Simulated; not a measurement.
# Charge state −1 of Te_O in RbIO3 (R3m), part 2 of 2

One charge state (−1) of a substitutional impurity in RbIO3 (R3m), run in a cell of 60 host atoms with 1 O taken out and 1 Te put in.

Plane-wave PAW DFT, PBEsol; relaxation and single points of a defect supercell at fixed charge in a uniform background.

So far: The starting structure; Geometry, PBEsol.

## 2. Geometry, PBEsol (continued)

Level of this step: plane-wave PAW DFT, PBEsol; relaxation of all atoms of a defect supercell at fixed charge in a uniform background.

The steps of the relaxation:

```
step  energy less that of the first step (eV)  largest force component (eV/Å)
   1                                   0.0000                         32.7196
   2                                  -8.8198                          5.6549
   3                                 -11.6600                          2.7782
   4                                 -12.7275                          0.6785
   5                                 -13.0556                          0.5414
   6                                 -13.1717                          0.2636
   7                                 -13.2089                          0.3277
   8                                 -13.2150                          0.3937
   9                                 -13.1704                          0.6548
  10                                 -13.2609                          0.1296
  11                                 -13.2399                          0.2811
  12                                 -13.2664                          0.0653
  13                                 -13.2675                          0.0247
  14                                 -13.2666                          0.0500
  15                                 -13.2677                          0.0078
```

Relaxation steps 9, 11, 14 were tried and not accepted.

The atoms that moved most (Å, from the sites as typed, ahead of the random displacement, the mean shift of all atoms taken out):

```
atom      dx      dy      dz  length
 O52  -0.509  -0.342  -0.522   0.805
 O43  -0.420  -0.349  -0.437   0.699
 O58  -0.403  -0.413  -0.307   0.654
 I40  -0.315  -0.238  -0.351   0.528
 O53   0.361   0.267   0.275   0.527
 O24   0.331   0.165   0.325   0.493
 O44   0.389   0.222   0.199   0.490
 I41   0.367   0.213   0.235   0.485
```

The largest force component ends at 0.0078 eV/Å, within the tolerance of 0.02 eV/Å. The energy fell by 13.27 eV, counted from the randomly displaced start.

Neighbours of Te59 at the end:

```
atom  distance (Å)
 I41         2.705
 I40         2.790
Rb34         3.383
 Rb5         3.394
Rb31         3.401
 O46         3.416
Rb32         3.419
 O52         3.440
 O53         3.445
 O43         3.454
 O23         3.464
 O44         3.472
```

## 3. Levels and charges at this geometry

Defect states can disperse in a cell of this size, so the energy is taken again at a 2×2×2 shifted mesh, on the relaxed structure. This run also reports how far each state near the gap is spread, and the spin density at the nuclei.

The sampling is now a 2×2×2 shifted mesh.

File qm1_M1.point/input.yaml:

```yaml
crystal:
  checkpoint: "../qm1_M1.relax.run"
  host: checkpoint
total_charge: -1
basis:
  ecutwfc: 420
  xc_grid: 2
hamiltonian:
  xc: pbesol
kpoints:
  mp_grid: { grid: [2, 2, 2], shift: [0.5, 0.5, 0.5] }
magnetization:
  spin_polarized: true
  initial_magnetization: 1
  spin_locking: { lock_magnetization: hard }
scf:
  occupations: { method: fermi_dirac, width: 0.01 }
  max_iter: 80
output:
  forces: true
  eigenvalues: true
  charged_corrections:
    epsilon: [4.11, 4.11, 3.51]
    static_epsilon: [9.15, 9.15, 7.48]
    defect_position: [0.51961, 0.371922, 0.666352]
  eigenstates: { localisation: true }
  populations: true
  efg: {}
  band_densities: [{ bands: [v1, v1] }, { bands: [c1, c1] }]
  write_density: true
  write_potential: true
  volumetric_format: npy
checkpoint:
  read: "../qm1_M1.relax.run"
  write: "../qm1_M1.point.run"
  compress: false
  write_wavefunctions: false
  write_every: 100000
```

The run is started by

```console
$ dft run input.yaml --threads 4 --pin off --max-ram 7536MiB --backend cpu --events-out ev --progress --plain --runs-dir out
```

Numbers of over 12 decimals in the logs are rounded to 6 here.

Log:

```text
[...]
crystal.checkpoint: the structure is that of <dir>, a `relax` run, at its step 15: its result, under pbesol at a charge of -1 e; 60 atoms read, 0 with a starting moment; crystal.structure_sha256 for this input is
Rb, Te, I: output.efg is read without spin–orbit coupling, which moves field gradients at and beside such atoms by some per cent and up to a factor of two; PAW files take it under magnetization.noncollinear and magnetization.spin_orbit
[...]
Crystal: 60 atoms, lattice volume = 1080.247 Å³
Basis set: ecut = 420 eV, 21113 PW (Γ), exchange–correlation on 144×144×180 points (8 copies of the dense FFT grid, shifted against one another)
Bands: 330, of which v1, the nominal top of the filled ones, is band 270 counted from 1 (269 counted from 0)
Symmetry: 1 space group operations
[...]
k-points: 4 of 8 (time reversal used)
[...]
Stability of the state it starts from, as read at its close in the collinear treatment: not read negative (Ritz values of 1 − χ₀K, real part plus size of imaginary part, from 1.1 to 1.3, by its mixing steps under no symmetry); [...]
Starting moments: Σ|m| = 1 μB on 60 of 60 sites; this step starts from the density that it was given
[...]
iter 1 solved again at ethr=1.15e-6 eV; its pass at ethr=3.10e-3 eV (dr2=6.20e-3 eV) is discarded
[...]
SCF iter   9: F=-154280.313309 eV  HF=-154280.313309 eV  |F-HF|=2.10e-9  |Δ(HF+E_count)|=   1.09e-8  Δρ=3.44e-7 (↑3.44e-7 ↓3.42e-7)  dr2=4.98e-9  dr2_m=6.34e-11  M=1.000 μB ∫|m|=1.060 μB  ethr=2.73e-12  ⟨swp⟩=7.8  Hψ=13742  notcnv=0
SCF 1 converged in 9 iterations: F = -154280.313309 eV  dr2 = 4.98e-9
[...]
SCF converged after 9 iterations
[...]
Magnetization: 1.0000 μB (270.0000 up, 269.0000 down)
Absolute magnetization: 1.0628 μB (∫|ρ↑−ρ↓|, with the PAW one-centre terms)
[...]
Per-site moments (μB) at R_I (Å): [(0.000312671, 1.161631), (2.159375396067212e-5, 1.206044), (0.000108052, 1.206023), [... 57 left out ...]
Free energy (F): -154280.313309 eV
[...]
Internal energy: -154280.313309 eV  (E = F + TS)
E sigma→0 (E₀):  -154280.313309 eV
Entropy (-TS):   -0.000000 eV (-0.000 meV/atom)
Fermi energy:    8.331061 (↑ 8.394543, ↓ 7.625015) eV
[...]
--- Forces (eV/Å), atoms counted from 1 ---
  atom   1  Rb     0.00090214     0.00482549    -0.00153693
  atom   2  Rb    -0.00134390     0.00131150    -0.00059255
  [... 2 atoms left out ...]
  atom   5  Rb     0.00333268     0.00112269    -0.00312520
  [... 26 atoms left out ...]
  atom  32  Rb     0.00306807     0.00452632     0.00016398
  [... 1 atom left out ...]
  atom  34  Rb     0.00175742    -0.00583940    -0.00316448
  [... 5 atoms left out ...]
  atom  40  I      0.06482451     0.07734029     0.04917536
  atom  41  I      0.00306919     0.08447517    -0.01577741
  [... 2 atoms left out ...]
  atom  44  O      0.01409968    -0.00913338     0.01235199
  [... 2 atoms left out ...]
  atom  47  O     -0.00872716    -0.00455533     0.02092336
  [... 5 atoms left out ...]
  atom  53  O      0.03316228    -0.05735207     0.05043596
  atom  54  O     -0.01672238    -0.11714243     0.01954569
  [... 4 atoms left out ...]
  atom  59  Te    -0.05058784    -0.03552543    -0.04406733
  [... 1 atom left out ...]
  max |Σ_I F_I| component: 2.40e-5 eV/Å
--- PAW observables at the nuclei: V_zz in 10²¹ V/m², potentials from the cell's mean, atoms counted from 1 ---
  [... 8 lines on atoms farther from the defect left out ...]
  atom   5  Rb V_zz =    +2.028017   η = 0.3914   by run symmetry: allowed
            electrostatic potential = -5308.124937 V   contact ρ = 361342.712775 e/Å³   contact ρ_s (e/Å³): all electrons +0.012993, valence +0.012933
  [... 52 lines on atoms farther from the defect left out ...]
  atom  32  Rb V_zz =    +2.215686   η = 0.8381   by run symmetry: allowed
[...]
atom  34  Rb V_zz =    +2.963063   η = 0.5997   by run symmetry: allowed
[...]
atom  40  I  V_zz =   +34.705527   η = 0.3170   by run symmetry: allowed
[...]
atom  41  I  V_zz =   -72.885496   η = 0.5924   by run symmetry: allowed
[...]
atom  44  O  V_zz =   +16.070735   η = 0.1682   by run symmetry: allowed
[...]
atom  47  O  V_zz =   +13.597026   η = 0.0949   by run symmetry: allowed
[...]
atom  53  O  V_zz =   +16.245417   η = 0.2308   by run symmetry: allowed
[...]
atom  54  O  V_zz =   +14.743362   η = 0.1863   by run symmetry: allowed
[...]
atom  59  Te V_zz =   +78.583587   η = 0.0768   by run symmetry: allowed
[...]
F Makov-Payne    = n/a  (the rows are of the electrons' constant alone; dft place-levels tells what screens the charge)
[...]
--- Band table (eV; the first three rows and the last of 8) ---
[...]
[... further k-points left out ...]
--- Löwdin populations: 60 sites ---
  site symbol       q [e]    m [muB]
     0     Rb      8.2279     0.0003
     1     Rb      8.2335     0.0003
  [... 2 atoms left out ...]
     4     Rb      8.2505     0.0012
  [... 26 atoms left out ...]
    31     Rb      8.2471     0.0028
  [... 1 atom left out ...]
    33     Rb      8.2512     0.0015
  [... 5 atoms left out ...]
    39      I     14.8898     0.1808
    40      I     15.1849     0.2013
  [... 2 atoms left out ...]
    43      O      6.9062     0.0227
  [... 2 atoms left out ...]
    46      O      6.9011     0.0002
  [... 5 atoms left out ...]
    52      O      6.8986     0.0269
    53      O      6.9036     0.0056
  [... 4 atoms left out ...]
    58     Te     16.5114     0.1016
  [... 1 atom left out ...]
  spilling = 0.009621 (of n_electrons = 539.000000)
--- Band densities, each state counted as filled ---
  window                                       electrons  max residual (eV)  cut levels
  bands: [v1, v1]                    1.000000 + 1.000000             3.7e-4           0
  bands: [c1, c1]                    1.000000 + 1.000000             2.1e-4           0
```

The job ended after 2 min (4 threads of Intel Xeon 6975P-C (Granite Rapids), shared host; peak memory 6.7 GiB).

Under PBEsol at a 2×2×2 shifted mesh the largest force component on this structure is 0.13 eV/Å, so it isn't at rest in these settings.

States next to the filling edge at the first k-point, on the run's own zero (eigenstates.tsv). The participation number counts the atoms that a state is spread over, of 60; bands count from 0.

```
spin  band  energy (eV)  occupation  participation  largest share on  share
down   263        5.519        1.00           13.5               O30   0.15
down   264        5.633        1.00           17.5               O30   0.16
down   265        5.827        1.00           25.5               O30   0.09
down   266        6.262        1.00           12.6              Te59   0.16
down   267        6.756        1.00            2.3              Te59   0.65
down   268        6.843        1.00            2.4              Te59   0.63
down   269        8.391        0.00           14.9               I40   0.14
down   270        8.964        0.00           31.1               I41   0.09
down   271        9.003        0.00           36.0                I7   0.06
down   272        9.106        0.00           31.1                I8   0.08
down   273        9.602        0.00           36.5               I41   0.05
  up   264        5.598        1.00           17.3               O30   0.16
  up   265        5.784        1.00           28.1               O30   0.08
  up   266        6.168        1.00           13.8              Te59   0.14
  up   267        6.698        1.00            2.3              Te59   0.65
  up   268        6.783        1.00            2.4              Te59   0.64
  up   269        8.179        1.00           12.7               I40   0.16
  up   270        8.928        0.00           27.4               I41   0.11
  up   271        8.968        0.00           33.9                I9   0.07
  up   272        9.087        0.00           32.1                I8   0.08
  up   273        9.576        0.00           35.3               I41   0.06
  up   274        9.779        0.00           31.5               I41   0.07
```

Under PBEsol at the first k-point of a 2×2×2 shifted mesh, the highest filled state is spin up, spread over 13 of 60 atoms, and the lowest empty one, 0.21 eV above it, is spin down, spread over 15 of 60 atoms.

Löwdin populations of the atoms near the centre, and their excess over far atoms of the same element, which can also hold differences between inequivalent host sites (the log counts sites from 0):

```
atom  distance from the centre (Å)  electrons  excess
Te59                          0.45     16.511       -
 I41                          2.31     15.185   0.542
 O54                          3.18      6.904  -0.010
 O44                          3.19      6.906  -0.007
 I40                          3.21     14.890   0.246
 O53                          3.22      6.899  -0.015
 Rb5                          3.23      8.251   0.020
 O47                          3.37      6.901  -0.012
```

The largest moments in the atoms' spheres: O58 0.08, Te59 0.06, I41 0.05, I40 0.04, O52 0.03, O43 0.03 μB.

Isotropic hyperfine couplings from the contact spin densities (Fermi contact term with core polarisation, no dipolar part), the largest:

```
atom  isotope  distance from the centre (Å)  contact spin density (e/Å³)  A (MHz)
Te59    125Te                          0.45                         6.01  -1266.6
 I40     127I                          3.21                         2.09    278.9
 I12     127I                          4.62                        0.732     97.6
 I41     127I                          2.31                        0.689     91.9
 O58      17O                          5.12                        0.860    -77.2
 O60      17O                          4.76                        0.837    -75.2
 I42     127I                          5.24                        0.260     34.7
 O30      17O                          4.25                        0.216    -19.4
 O28      17O                          4.19                        0.121    -10.9
 O23      17O                          3.61                        0.113    -10.2
```

Spin density in the ab plane at fractional z = 0.666, through the centre, with atoms of Rb and I and O and Te within 0.45 Å of it.

Ten even steps from '0' (-0.10 × 1e-2 e/Å³) to '9' (3.81 × 1e-2 e/Å³), each cell a mean:
```
0000000000000176000000000000
0000000000000157300000000000
0000000000000012100000000000
0000000000000000000000000000
0000000000000000000000000000
0000000000000000000000000000
0000000000000000000000000000
0000000000000000000000000000
0000000000000000000000000000
0000000000001110000000000000
0000000000000233100000000000
0000000000000124310000000000
0000000001122001110000000000
0000000001245531000000000000
0000000000123344200000000000
0000000000000001320000000000
0000000000000121111000000000
0000000000124321000000000000
0000000100147973100000000000
0000000000037985200000000000
0000000000014664210000000000
0000000000000111100000000000
0000000000000110000000000000
0000000000000021000000000000
```
Columns run along a (10.1 Å), rows up along b (10.1 Å). Atoms in or near the plane, at fractional coordinates: Rb at (0.25, 0.93), I at (0.00, 0.33), O at (0.02, 0.87), O at (0.51, 0.98), Te at (0.51, 0.33).

Valence density in the ab plane at fractional z = 0.666, through the centre, with atoms of Rb and I and O and Te within 0.45 Å of it. It is the smooth field of the valence electrons, not physical close to the nuclei.

Values in e/Å³, 13 rows by 16 columns, each cell a mean:
```
 0  0  0  2  2  1  0  1  3  1  0  0  0  0  0  0
 3  1  0  1  1  1  0  0  0  0  0  0  0  0  0  2
 1  1  0  0  0  0  0  0  0  0  0  1  1  0  0  0
 0  0  0  0  0  0  0  0  0  0  0  1  2  1  0  0
 0  0  0  0  0  0  0  0  0  0  0  0  1  0  0  0
 0  0  0  0  0  0  0  0  0  0  0  0  0  0  0  0
 0  0  0  0  0  0  0  0  0  0  0  0  1  1  0  0
 2  0  0  0  0  0  0  2  2  0  0  0  1  2  1  2
12  2  0  0  0  0  0  6 12  2  0  0  0  0  1  8
 4  1  0  0  0  0  0  1  3  2  0  0  0  0  0  1
 0  0  0  0  0  0  0  0  0  0  0  0  0  0  0  0
 0  0  0  0  0  0  0  0  0  0  0  0  0  0  0  0
 0  0  0  1  1  0  0  2  2  1  0  0  0  0  0  0
```
Columns run along a (10.1 Å), rows up along b (10.1 Å). Atoms in or near the plane, at fractional coordinates: Rb at (0.25, 0.93), I at (0.00, 0.33), O at (0.02, 0.87), O at (0.51, 0.98), Te at (0.51, 0.33).

Electrostatic potential energy in the ab plane at fractional z = 0.666, through the centre, with atoms of Rb and I and O and Te within 0.45 Å of it. With pseudopotentials it is smooth inside the atoms' cores, unlike the true potential.

Ten even steps from '_' (-28 eV) to '@' (12 eV), each cell a mean:
```
@@@@@@%%##..____..**%%@@@@==____++@@@@@@@@@@@@@@@@@@@@@@
##@@@@@@##--______::##@@@@@@**++##@@@@@@@@@@@@@@@@@@@@##
..==@@@@@@##--____--##@@@@@@@@@@@@@@@@@@@@@@@@@@@@@@%%..
__..##@@@@@@##**++**%%@@@@@@@@@@@@@@%%####%%%%@@@@@@@@--
++++%%@@@@@@@@%%%%%%%%@@@@@@@@@@@@%%##==::--**%%@@@@@@%%
@@@@@@@@@@@@@@@@@@@@@@@@@@@@@@@@@@%%##::____::**%%@@@@@@
@@@@@@@@@@@@@@@@@@@@@@@@@@@@@@@@@@@@%%==______==%%@@@@@@
@@@@@@@@@@@@@@@@@@@@@@@@@@@@@@@@@@@@%%##++....++##@@@@@@
@@@@@@@@@@@@@@@@@@@@@@@@%%%%%%%%@@@@@@@@%%######%%@@@@@@
@@@@@@@@@@@@@@@@@@@@@@@@%%%%####%%@@@@@@@@@@@@@@@@@@@@@@
@@@@@@@@@@@@@@@@@@@@@@@@%%%%####%%%%@@@@@@@@@@@@@@@@@@@@
@@@@@@@@@@@@@@@@@@@@@@@@@@%%%%%%%%%%@@@@@@%%##%%@@@@@@@@
%%@@@@@@@@@@@@@@@@@@@@%%%%##%%%%%%@@@@@@@@**..::##%%####
==**%%@@@@@@@@@@@@@@@@##======**%%@@@@@@@@%%::__==++----
++--**%%@@@@@@@@@@@@%%++++@@%%++++%%@@@@@@@@%%**++----**
@@**--**%%@@@@@@@@@@@@****@@@@@@++**@@@@@@@@@@@@##====@@
@@##--++%%@@@@@@@@@@@@##==%%@@@@##++%%@@@@@@@@@@%%**--**
------++%%@@@@@@@@@@@@@@##++**##++++%%@@@@@@@@@@@@%%**--
++==++##%%@@@@@@@@@@@@@@%%##**++++##@@@@@@@@@@@@@@@@%%##
%%%%%%%%@@@@@@@@@@@@@@%%%%%%%%%%%%@@@@@@@@@@@@@@@@@@@@%%
@@@@@@@@@@@@@@@@@@@@@@%%####%%%%@@@@@@@@@@@@@@@@@@@@@@@@
@@@@@@@@@@@@@@@@@@@@@@%%######%%@@@@@@@@@@@@@@@@@@@@@@@@
@@@@@@@@%%####%%@@@@@@@@##++==##@@@@@@@@@@@@@@@@@@@@@@@@
@@@@@@%%##==::--**%%@@@@##..__..##@@@@@@@@@@@@@@@@@@@@@@
```
Columns run along a (10.1 Å; values clipped at the 3rd and 97th percentile), rows up along b (10.1 Å). Atoms in or near the plane, at fractional coordinates: Rb at (0.25, 0.93), I at (0.00, 0.33), O at (0.02, 0.87), O at (0.51, 0.98), Te at (0.51, 0.33).

## 4. Results

| Quantity | Value |
| --- | --- |
| charge | −1 |
| total moment | 1.00 μB, locked in the input |
| energy gained in the first finished relaxation of this state as set up | 13.27 eV, from the randomly displaced start |
| largest displacement from the ideal sites | 0.81 Å |
| neighbours of Te59 | I 2.71, I 2.79, Rb 3.38, Rb 3.39, Rb 3.40, O 3.42, Rb 3.42, O 3.44, O 3.44, O 3.45, O 3.46, O 3.47 Å |
| move of Te59 off its site | 0.44 Å |
| highest filled state at the first k-point | spin up, spread over 13 of 60 atoms |
| lowest empty state at the first k-point | 0.21 eV above it, spin down, spread over 15 of 60 atoms |
| largest contact hyperfine coupling | -1267 MHz (125Te, Te59) |

**Reading.** At charge −1 the cell relaxes by 13.27 eV from its start (a figure that depends in part on that start) in its first finished relaxation; after the last one (PBEsol) atoms stand up to 0.81 Å from the ideal sites; at the first k-point the highest filled state is spread over 13 of 60 atoms and the lowest empty one lies 0.21 eV above it. The energy fell by 13.268 eV from the randomly displaced start; against the sites as typed, O52 ends farthest off, by 0.81 Å, once the mean shift is taken out. What this leaves open: PBEsol makes the gap too small and tends to spread out bound carriers; spin–orbit coupling, which can matter with heavy atoms, is left out; force components of up to 0.13 eV/Å remain in a run at the final settings.

[Logs are printed without paths, hosts, clocks, repeated set-up lines and the standing remarks that a program may print on its own settings, such as how far it seeks lower states.]

[Hosts, paths, dates, database ids (printed as entryN), source tags and the programs' standing remarks are cut or masked in the printed files.]

[A defect's name tells the site on which it was built; relaxed atoms can leave that site.]

[For some hosts the program warned that the k-mesh of the response run may be too coarse for force constants and the static dielectric constant; such warnings are not shown here.]
